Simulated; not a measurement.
# Preparing ThBr4 (I4_1/amd) as a host crystal, part 4 of 5

Before any defect goes in: ThBr4 (I4_1/amd) at rest, and how it screens a charge.

Plane-wave PAW DFT, PBEsol; relaxation of the host's cell and atoms; PAW set soft_1 (the session's first sound run).

So far. Step 3 (Dielectric tensors of the host): The principal values of the electronic dielectric tensor are 4.38, 4.85 and 4.85. The principal values of the static dielectric tensor are 7.43, 12.45 and 12.45.

## 5. Defect free supercell relaxed from displaced atoms

This step: plane-wave PAW DFT, PBEsol; relaxation of the defect-free supercell from random displacements, a test of the host's stability; PAW set soft_1.

pristine.rattled/input.yaml reads:

```yaml
crystal:
  lattice:
    - [-8.8966613127, 8.8966613127, 7.9516301766]
    - [8.8966613127, -8.8966613127, 7.9516301766]
    - [8.8966613127, 8.8966613127, -7.9516301766]
  atoms:
    - { symbol: Th, position: [0.375, 0.125, 0.25] }
    - { symbol: Th, position: [0.0, 0.0, 0.0] }
    - { symbol: Br, position: [0.1201461002, 0.4627019394, 0.1574441608] }
    - { symbol: Br, position: [0.3377019394, 0.4302577787, 0.0925558392] }
    - { symbol: Br, position: [0.0372980606, 0.1947422213, 0.1574441608] }
    - { symbol: Br, position: [0.2548538998, 0.1622980606, 0.0925558392] }
    - { symbol: Br, position: [0.0697422213, 0.1622980606, 0.4074441608] }
    - { symbol: Br, position: [0.0372980606, 0.3798538998, 0.3425558392] }
    - { symbol: Br, position: [0.3052577787, 0.4627019394, 0.3425558392] }
    - { symbol: Br, position: [0.3377019394, 0.2451461002, 0.4074441608] }
    - { symbol: Th, position: [0.375, 0.125, 0.75] }
    - { symbol: Th, position: [0.0, 0.0, 0.5] }
    - { symbol: Br, position: [0.1201461002, 0.4627019394, 0.6574441608] }
    - { symbol: Br, position: [0.3377019394, 0.4302577787, 0.5925558392] }
    - { symbol: Br, position: [0.0372980606, 0.1947422213, 0.6574441608] }
    - { symbol: Br, position: [0.2548538998, 0.1622980606, 0.5925558392] }
    - { symbol: Br, position: [0.0697422213, 0.1622980606, 0.9074441608] }
    - { symbol: Br, position: [0.0372980606, 0.3798538998, 0.8425558392] }
    - { symbol: Br, position: [0.3052577787, 0.4627019394, 0.8425558392] }
    - { symbol: Br, position: [0.3377019394, 0.2451461002, 0.9074441608] }
    - { symbol: Th, position: [0.375, 0.625, 0.25] }
    - { symbol: Th, position: [0.0, 0.5, 0.0] }
    - { symbol: Br, position: [0.1201461002, 0.9627019394, 0.1574441608] }
    - { symbol: Br, position: [0.3377019394, 0.9302577787, 0.0925558392] }
    - { symbol: Br, position: [0.0372980606, 0.6947422213, 0.1574441608] }
    - { symbol: Br, position: [0.2548538998, 0.6622980606, 0.0925558392] }
    - { symbol: Br, position: [0.0697422213, 0.6622980606, 0.4074441608] }
    - { symbol: Br, position: [0.0372980606, 0.8798538998, 0.3425558392] }
    - { symbol: Br, position: [0.3052577787, 0.9627019394, 0.3425558392] }
    - { symbol: Br, position: [0.3377019394, 0.7451461001, 0.4074441608] }
    - { symbol: Th, position: [0.375, 0.625, 0.75] }
    - { symbol: Th, position: [0.0, 0.5, 0.5] }
    - { symbol: Br, position: [0.1201461002, 0.9627019394, 0.6574441608] }
    - { symbol: Br, position: [0.3377019394, 0.9302577787, 0.5925558392] }
    - { symbol: Br, position: [0.0372980606, 0.6947422213, 0.6574441608] }
    - { symbol: Br, position: [0.2548538998, 0.6622980606, 0.5925558392] }
    - { symbol: Br, position: [0.0697422213, 0.6622980606, 0.9074441608] }
    - { symbol: Br, position: [0.0372980606, 0.8798538998, 0.8425558392] }
    - { symbol: Br, position: [0.3052577787, 0.9627019394, 0.8425558392] }
    - { symbol: Br, position: [0.3377019394, 0.7451461001, 0.9074441608] }
    - { symbol: Th, position: [0.875, 0.125, 0.25] }
    - { symbol: Th, position: [0.5, 0.0, 0.0] }
    - { symbol: Br, position: [0.6201461002, 0.4627019394, 0.1574441608] }
    - { symbol: Br, position: [0.8377019394, 0.4302577787, 0.0925558392] }
    - { symbol: Br, position: [0.5372980606, 0.1947422213, 0.1574441608] }
    - { symbol: Br, position: [0.7548538999, 0.1622980606, 0.0925558392] }
    - { symbol: Br, position: [0.5697422213, 0.1622980606, 0.4074441608] }
    - { symbol: Br, position: [0.5372980606, 0.3798538998, 0.3425558392] }
    - { symbol: Br, position: [0.8052577787, 0.4627019394, 0.3425558392] }
    - { symbol: Br, position: [0.8377019394, 0.2451461002, 0.4074441608] }
    - { symbol: Th, position: [0.875, 0.125, 0.75] }
    - { symbol: Th, position: [0.5, 0.0, 0.5] }
    - { symbol: Br, position: [0.6201461002, 0.4627019394, 0.6574441608] }
    - { symbol: Br, position: [0.8377019394, 0.4302577787, 0.5925558392] }
    - { symbol: Br, position: [0.5372980606, 0.1947422213, 0.6574441608] }
    - { symbol: Br, position: [0.7548538999, 0.1622980606, 0.5925558392] }
    - { symbol: Br, position: [0.5697422213, 0.1622980606, 0.9074441608] }
    - { symbol: Br, position: [0.5372980606, 0.3798538998, 0.8425558392] }
    - { symbol: Br, position: [0.8052577787, 0.4627019394, 0.8425558392] }
    - { symbol: Br, position: [0.8377019394, 0.2451461002, 0.9074441608] }
    - { symbol: Th, position: [0.875, 0.625, 0.25] }
    - { symbol: Th, position: [0.5, 0.5, 0.0] }
    - { symbol: Br, position: [0.6201461002, 0.9627019394, 0.1574441608] }
    - { symbol: Br, position: [0.8377019394, 0.9302577787, 0.0925558392] }
    - { symbol: Br, position: [0.5372980606, 0.6947422213, 0.1574441608] }
    - { symbol: Br, position: [0.7548538999, 0.6622980606, 0.0925558392] }
    - { symbol: Br, position: [0.5697422213, 0.6622980606, 0.4074441608] }
    - { symbol: Br, position: [0.5372980606, 0.8798538998, 0.3425558392] }
    - { symbol: Br, position: [0.8052577787, 0.9627019394, 0.3425558392] }
    - { symbol: Br, position: [0.8377019394, 0.7451461001, 0.4074441608] }
    - { symbol: Th, position: [0.875, 0.625, 0.75] }
    - { symbol: Th, position: [0.5, 0.5, 0.5] }
    - { symbol: Br, position: [0.6201461002, 0.9627019394, 0.6574441608] }
    - { symbol: Br, position: [0.8377019394, 0.9302577787, 0.5925558392] }
    - { symbol: Br, position: [0.5372980606, 0.6947422213, 0.6574441608] }
    - { symbol: Br, position: [0.7548538999, 0.6622980606, 0.5925558392] }
    - { symbol: Br, position: [0.5697422213, 0.6622980606, 0.9074441608] }
    - { symbol: Br, position: [0.5372980606, 0.8798538998, 0.8425558392] }
    - { symbol: Br, position: [0.8052577787, 0.9627019394, 0.8425558392] }
    - { symbol: Br, position: [0.8377019394, 0.7451461001, 0.9074441608] }
basis:
  ecutwfc: 420
  xc_grid: 2
hamiltonian:
  xc: pbesol
  pseudopotentials: { kind: paw, paw: { folder: soft_1 }, xc_functional: pbe }
kpoints:
  mp_grid: { grid: [1, 1, 1] }
scf:
  occupations: { method: fermi_dirac, width: 0.01 }
  max_iter: 100
  lower_state_search: "off"
output:
  forces: true
relax:
  f_tol: 0.015
  max_steps: 120
  random_displacement: { amplitude: 0.06, seed: 283 }
checkpoint:
  write: "../pristine.rattled.run"
  compress: false
  write_wavefunctions: false
  write_every: 100000
```

Command:

```sh
> dft run input.yaml --threads 4 --pin off --max-ram 17899MiB --backend cpu --events-out ev --progress --plain --runs-dir out
```

Numbers of over 12 decimals in the logs are rounded to 6 here.

Output:

```text
[...]
Crystal: 80 atoms, lattice volume = 2517.505 Å³
Basis set: ecut = 420 eV, 49135 PW (Γ), exchange–correlation on 200×200×200 points (8 copies of the dense FFT grid, shifted against one another)
Bands: 400, of which v1, the nominal top of the filled ones, is band 320 counted from 1 (319 counted from 0)
Symmetry: 1 space group operations
k-points: 1
[...]
SCF iter   1: F=—  HF=-384317.368990 eV  |F-HF|=—  |Δ(HF+E_count)|=         —  Δρ=8.49e-2  dr2=6.42e2  ethr=3.10e-3  ⟨swp⟩=5.0  Hψ=1391  notcnv=0
[...]
SCF iter  10: F=-384258.355586 eV  HF=-384258.355585 eV  |F-HF|=2.84e-7  |Δ(HF+E_count)|=   1.72e-6  Δρ=2.82e-6  dr2=4.31e-7  ethr=8.79e-10  ⟨swp⟩=4.0  Hψ=1218  notcnv=0
SCF 1 converged in 10 iterations: F = -384258.355586 eV  dr2 = 4.31e-7
[...]
relax step   1: F+E_penalty+E_count = -384258.35558565 eV  Δ(F+E_penalty+E_count) = +0.000e0 eV  max|allowed force component| = 9.927e-1 eV/Å  Δτ_max = 0.0000 Å  (10 SCF iters, dr2 threshold 5.63e-6 eV, accepted)
[...]
relax step   2: F+E_penalty+E_count = -384258.72767526 eV  Δ(F+E_penalty+E_count) = -3.721e-1 eV  max|allowed force component| = 7.852e-1 eV/Å  Δτ_max = 0.1356 Å  (6 SCF iters, dr2 threshold 6.16e-5 eV, accepted)
relax step   3: F+E_penalty+E_count = -384259.04631485 eV  Δ(F+E_penalty+E_count) = -3.186e-1 eV  max|allowed force component| = 1.722e-2 eV/Å  Δτ_max = 0.0756 Å  (5 SCF iters, dr2 threshold 3.85e-5 eV, accepted)
relax step   4: F+E_penalty+E_count = -384259.04632314 eV  Δ(F+E_penalty+E_count) = -8.290e-6 eV  max|allowed force component| = 1.686e-2 eV/Å  Δτ_max = 0.0000 Å  (4 SCF iters, accepted)
SCF iter   1: F=—  HF=-384259.048276 eV  |F-HF|=—  |Δ(HF+E_count)|=         —  Δρ=2.85e-4  dr2=2.78e-3  ethr=1.05e-5  ⟨swp⟩=4.0  Hψ=803  notcnv=0  defer=37
[...]
SCF iter   6: F=-384259.048010 eV  HF=-384259.048010 eV  |F-HF|=1.43e-8  |Δ(HF+E_count)|=   1.30e-7  Δρ=6.32e-7  dr2=2.08e-8  ethr=1.56e-11  ⟨swp⟩=4.0  Hψ=1348  notcnv=0
SCF 5 converged in 6 iterations: F = -384259.048010 eV  dr2 = 2.08e-8
relax step   5: F+E_penalty+E_count = -384259.04800956 eV  Δ(F+E_penalty+E_count) = -1.686e-3 eV  max|allowed force component| = 2.787e-3 eV/Å  Δτ_max = 0.0195 Å  (6 SCF iters, accepted)
[...]
SCF converged after 6 iterations
Free energy (F): -384259.048010 eV
[...]
Internal energy: -384259.048010 eV  (E = F + TS)
E sigma→0 (E₀):  -384259.048010 eV
Fermi energy:    6.093933 eV
[...]
--- Forces (eV/Å), atoms counted from 1 ---
  atom   1  Th    -0.00075679    -0.00008214     0.00021517
  atom   2  Th     0.00031264     0.00002900    -0.00236469
  atom   3  Br     0.00095889     0.00023616    -0.00010840
  atom   4  Br    -0.00000056    -0.00017182    -0.00047279
  atom   5  Br    -0.00051092     0.00029466     0.00104539
  atom   6  Br    -0.00073751     0.00045873    -0.00022888
  atom   7  Br    -0.00025763     0.00056394     0.00028641
  atom   8  Br     0.00005942     0.00014342     0.00010172
  atom   9  Br    -0.00111568     0.00001691     0.00006882
  atom  10  Br    -0.00028712     0.00110795    -0.00060307
  atom  11  Th     0.00000374    -0.00089814     0.00058356
  atom  12  Th     0.00072012    -0.00038783     0.00073897
  atom  13  Br     0.00056295    -0.00005170    -0.00000914
  atom  14  Br    -0.00006786     0.00016324    -0.00055163
  atom  15  Br    -0.00025750     0.00003591     0.00034318
  atom  16  Br    -0.00012423     0.00005967    -0.00018767
  atom  17  Br    -0.00090567    -0.00075133     0.00030284
  atom  18  Br     0.00021055     0.00031993    -0.00037611
  atom  19  Br    -0.00046074    -0.00007134     0.00005724
  atom  20  Br     0.00104240    -0.00002789     0.00038990
  atom  21  Th    -0.00019926     0.00071837    -0.00026125
  atom  22  Th     0.00016033    -0.00010299    -0.00003363
  atom  23  Br     0.00049436     0.00041712     0.00021009
  atom  24  Br     0.00006442     0.00034862    -0.00069873
  atom  25  Br    -0.00051587    -0.00002502     0.00025255
  atom  26  Br    -0.00178338    -0.00001462     0.00000501
  atom  27  Br     0.00133285     0.00000157     0.00048153
  atom  28  Br    -0.00037844    -0.00038420     0.00070505
  atom  29  Br    -0.00131754     0.00010673    -0.00020760
  atom  30  Br    -0.00024042    -0.00106472    -0.00010794
  atom  31  Th     0.00007609    -0.00048310     0.00035306
  atom  32  Th     0.00055199    -0.00060780    -0.00278691
  atom  33  Br     0.00056197    -0.00020024     0.00069796
  atom  34  Br    -0.00025753     0.00133938    -0.00012927
  atom  35  Br     0.00062151    -0.00088281     0.00082394
  atom  36  Br    -0.00020319     0.00053445     0.00100950
  atom  37  Br    -0.00009681    -0.00035835     0.00012406
  atom  38  Br    -0.00016068     0.00005294    -0.00038066
  atom  39  Br     0.00075088    -0.00059589    -0.00068193
  atom  40  Br     0.00043576    -0.00054052     0.00015265
[...]
atom  69  Br    -0.00083423    -0.00044752     0.00031412
  atom  70  Br    -0.00046424    -0.00009198    -0.00003005
  atom  71  Th     0.00069714    -0.00028355     0.00082534
  atom  72  Th     0.00086718    -0.00032878    -0.00003456
  atom  73  Br    -0.00045311     0.00032686     0.00019848
  atom  74  Br     0.00025722    -0.00075592     0.00033859
  atom  75  Br     0.00000635    -0.00041446     0.00026036
  atom  76  Br     0.00117772     0.00029526     0.00017921
  atom  77  Br     0.00061754    -0.00030428    -0.00009513
  atom  78  Br     0.00061847    -0.00045384     0.00076030
  atom  79  Br    -0.00011756    -0.00042511     0.00037535
  atom  80  Br     0.00087174     0.00024441    -0.00086417
  max |Σ_I F_I| component: 3.36e-5 eV/Å
--- Band table (eV) ---
[...]
--- Relaxed structure (5 steps of the walk, 5 accepted, 0 SCFs on fresh bases) ---
  F+E_penalty+E_count = -384259.04800956 eV   max|allowed force component| = 2.787e-3 eV/Å
  atoms:
    - { symbol: Th, position: [0.375352, 0.125084, 0.250116] }
    - { symbol: Th, position: [0.000386, 0.000113, 0.000115] }
    - { symbol: Br, position: [0.120313, 0.461962, 0.156722] }
    - { symbol: Br, position: [0.338758, 0.430386, 0.093562] }
    - { symbol: Br, position: [0.038436, 0.194754, 0.158215] }
    - { symbol: Br, position: [0.255488, 0.162028, 0.092338] }
    - { symbol: Br, position: [0.070023, 0.162807, 0.407961] }
    - { symbol: Br, position: [0.037353, 0.380085, 0.342380] }
    - { symbol: Br, position: [0.305624, 0.463298, 0.343411] }
    - { symbol: Br, position: [0.337554, 0.245039, 0.407038] }
    - { symbol: Th, position: [0.375331, 0.125025, 0.750128] }
    - { symbol: Th, position: [0.000325, 1.3967010712129246e-5, 0.500176] }
    - { symbol: Br, position: [0.120380, 0.462190, 0.657005] }
    - { symbol: Br, position: [0.338431, 0.430341, 0.593239] }
    - { symbol: Br, position: [0.038232, 0.194756, 0.658034] }
    - { symbol: Br, position: [0.255458, 0.162143, 0.592521] }
    - { symbol: Br, position: [0.070101, 0.163178, 0.908209] }
    - { symbol: Br, position: [0.037411, 0.380206, 0.842486] }
    - { symbol: Br, position: [0.305610, 0.463034, 0.843279] }
    - { symbol: Br, position: [0.337531, 0.244902, 0.907067] }
    - { symbol: Th, position: [0.375306, 0.625106, 0.250091] }
    - { symbol: Th, position: [0.000288, 0.500078, 0.000117] }
    - { symbol: Br, position: [0.120187, 0.962996, 0.157753] }
    - { symbol: Br, position: [0.337327, 0.930367, 0.092150] }
    - { symbol: Br, position: [0.037062, 0.694779, 0.156900] }
    - { symbol: Br, position: [0.255258, 0.663201, 0.093497] }
    - { symbol: Br, position: [0.070055, 0.661938, 0.406895] }
    - { symbol: Br, position: [0.038088, 0.880121, 0.343209] }
    - { symbol: Br, position: [0.305635, 0.962421, 0.342413] }
    - { symbol: Br, position: [0.338271, 0.745035, 0.407768] }
    - { symbol: Th, position: [0.375358, 0.625018, 0.750131] }
    - { symbol: Th, position: [0.000420, 0.500067, 0.500128] }
    - { symbol: Br, position: [0.120211, 0.962786, 0.657645] }
    - { symbol: Br, position: [0.337299, 0.930348, 0.592099] }
    - { symbol: Br, position: [0.037409, 0.694743, 0.657104] }
    - { symbol: Br, position: [0.255390, 0.662859, 0.593202] }
    - { symbol: Br, position: [0.070031, 0.662125, 0.907035] }
    - { symbol: Br, position: [0.037812, 0.880166, 0.842820] }
    - { symbol: Br, position: [0.305639, 0.962204, 0.842319] }
    - { symbol: Br, position: [0.338351, 0.744935, 0.907882] }
    - { symbol: Th, position: [0.875318, 0.124999, 0.250140] }
    - { symbol: Th, position: [0.500365, 2.5804592540923377e-5, 0.000138] }
    - { symbol: Br, position: [0.620320, 0.462043, 0.156864] }
    - { symbol: Br, position: [0.838480, 0.430295, 0.093349] }
    - { symbol: Br, position: [0.538408, 0.194772, 0.158054] }
    - { symbol: Br, position: [0.755492, 0.161875, 0.092257] }
    - { symbol: Br, position: [0.570116, 0.162931, 0.407918] }
    - { symbol: Br, position: [0.537417, 0.380098, 0.342423] }
    - { symbol: Br, position: [0.805649, 0.463193, 0.343436] }
    - { symbol: Br, position: [0.837781, 0.245037, 0.407265] }
    - { symbol: Th, position: [0.875333, 0.125071, 0.750148] }
    - { symbol: Th, position: [0.500374, 0.000127, 0.500135] }
[...]
- { symbol: Th, position: [0.875302, 0.625018, 0.250131] }
    - { symbol: Th, position: [0.500346, 0.500082, 0.000147] }
[...]
- { symbol: Br, position: [0.570057, 0.662217, 0.407025] }
    - { symbol: Br, position: [0.537986, 0.880180, 0.343049] }
    - { symbol: Br, position: [0.805573, 0.962215, 0.342404] }
    - { symbol: Br, position: [0.838033, 0.744954, 0.407580] }
    - { symbol: Th, position: [0.875314, 0.625032, 0.750078] }
    - { symbol: Th, position: [0.500339, 0.500073, 0.500053] }
    - { symbol: Br, position: [0.620189, 0.963065, 0.657838] }
    - { symbol: Br, position: [0.837659, 0.930298, 0.592583] }
    - { symbol: Br, position: [0.537369, 0.694782, 0.657010] }
    - { symbol: Br, position: [0.755331, 0.662486, 0.592783] }
    - { symbol: Br, position: [0.570076, 0.661862, 0.906827] }
    - { symbol: Br, position: [0.537988, 0.880029, 0.843056] }
    - { symbol: Br, position: [0.805620, 0.962353, 0.842421] }
    - { symbol: Br, position: [0.838303, 0.745030, 0.907747] }
```

The job ended after 1.8 min (4 threads of Arm Neoverse V2, shared host; peak memory 3 GiB).

Relaxation path:

| step | energy less that of the first step (eV) | largest force component (eV/Å) |
| --- | --- | --- |
| 1 | 0.0000 | 0.9927 |
| 2 | -0.3721 | 0.7852 |
| 3 | -0.6907 | 0.0172 |
| 4 | -0.6907 | 0.0169 |
| 5 | -0.6924 | 0.0028 |

The atoms that moved most (Å, from the sites as typed, ahead of the random displacement, the mean shift of all atoms taken out):

| atom | dx | dy | dz | length |
| --- | --- | --- | --- | --- |
| Br65 | -0.002 | -0.016 | 0.002 | 0.016 |
| Br26 | 0.014 | 0.000 | 0.001 | 0.014 |
| Br4 | 0.002 | 0.014 | -0.001 | 0.014 |
| Br5 | -0.002 | 0.013 | 0.001 | 0.013 |
| Br3 | -0.013 | -0.002 | -0.001 | 0.013 |
| Br17 | 0.013 | -0.001 | 0.002 | 0.013 |
| Br34 | 0.002 | -0.012 | -0.001 | 0.012 |
| Br63 | 0.012 | -0.002 | -0.002 | 0.012 |

The relaxation ends 8.7 meV an atom lower than the displaced start, with a largest force component of 0.0028 eV/Å.

## 6. Host on a dense mesh

This step: plane-wave PAW DFT, PBEsol; single point of the defect-free host, a test of the k-point sampling; PAW set soft_1.

System of this step: ThBr4 (I4_1/amd). Symmetry: I4_1/amd, No. 141, tetragonal system. Conventional cell: a = 8.897 Å, b = 8.897 Å, c = 7.952 Å, α = 90.00°, β = 90.00°, γ = 90.00°. Nearest to Th lie 8 Br at 2.86 to 3.06 Å. Nearest to Br lie 2 Th at 2.86 to 3.06 Å. Farther neighbours and most contacts between anions are not listed.

dense/input.yaml reads:

```yaml
crystal:
  lattice:
    - [-4.4483306564, 4.4483306564, 3.9758150883]
    - [4.4483306564, -4.4483306564, 3.9758150883]
    - [4.4483306564, 4.4483306564, -3.9758150883]
  atoms:
    - { symbol: Th, position: [0.75, 0.25, 0.5] }
    - { symbol: Th, position: [0.0, 0.0, 0.0] }
    - { symbol: Br, position: [0.2402922003, 0.9254038789, 0.3148883215] }
    - { symbol: Br, position: [0.6754038789, 0.8605155574, 0.1851116785] }
    - { symbol: Br, position: [0.0745961211, 0.3894844426, 0.3148883215] }
    - { symbol: Br, position: [0.5097077997, 0.3245961211, 0.1851116785] }
    - { symbol: Br, position: [0.1394844426, 0.3245961211, 0.8148883215] }
    - { symbol: Br, position: [0.0745961211, 0.7597077997, 0.6851116785] }
    - { symbol: Br, position: [0.6105155574, 0.9254038789, 0.6851116785] }
    - { symbol: Br, position: [0.6754038789, 0.4902922003, 0.8148883215] }
basis:
  ecutwfc: 420
  xc_grid: 2
hamiltonian:
  xc: pbesol
  pseudopotentials: { kind: paw, paw: { folder: soft_1 }, xc_functional: pbe }
kpoints:
  mp_grid: { grid: [5, 5, 5] }
scf:
  occupations: { method: fermi_dirac, width: 0.01 }
  max_iter: 100
  lower_state_search: "off"
checkpoint:
  write: "../dense.run"
  compress: false
  write_wavefunctions: false
  write_every: 100000
```

Output:

```text
[...]
Crystal: 10 atoms, lattice volume = 314.688 Å³
Basis set: ecut = 420 eV, 6161 PW (Γ), exchange–correlation on 100×100×100 points (8 copies of the dense FFT grid, shifted against one another)
Bands: 50, of which v1, the nominal top of the filled ones, is band 40 counted from 1 (39 counted from 0)
Symmetry: 16 space group operations
[...]
k-points: 18 of 125
[...]
SCF iter   1: F=—  HF=-48039.715831 eV  |F-HF|=—  |Δ(HF+E_count)|=         —  Δρ=8.27e-2  dr2=7.66e1  ethr=3.10e-3  ⟨swp⟩=4.6  Hψ=3140  notcnv=0
[...]
SCF iter  10: F=-48032.425308 eV  HF=-48032.425308 eV  |F-HF|=5.20e-9  |Δ(HF+E_count)|=   5.77e-8  Δρ=1.01e-6  dr2=4.02e-9  ethr=1.25e-10  ⟨swp⟩=3.0  Hψ=2078  notcnv=0
SCF 1 converged in 10 iterations: F = -48032.425308 eV  dr2 = 4.02e-9
[...]
SCF converged after 10 iterations
Free energy (F): -48032.425308 eV
[...]
Internal energy: -48032.425308 eV  (E = F + TS)
E sigma→0 (E₀):  -48032.425308 eV
Fermi energy:    6.085423 eV
[...]
```

The job ended after 4.3 s (4 threads; peak memory 0.83 GiB).

[end of part 4 of 5]

[Logs are printed without paths, hosts, clocks, repeated set-up lines and the standing remarks that a program may print on its own settings, such as how far it seeks lower states.]

[Hosts, paths, dates, database ids (printed as entryN), source tags and the programs' standing remarks are cut or masked in the printed files.]

[Runs of the host that timed out are not shown.]

[For some hosts the program warned that the k-mesh of the response run may be too coarse for force constants and the static dielectric constant; such warnings are not always shown.]
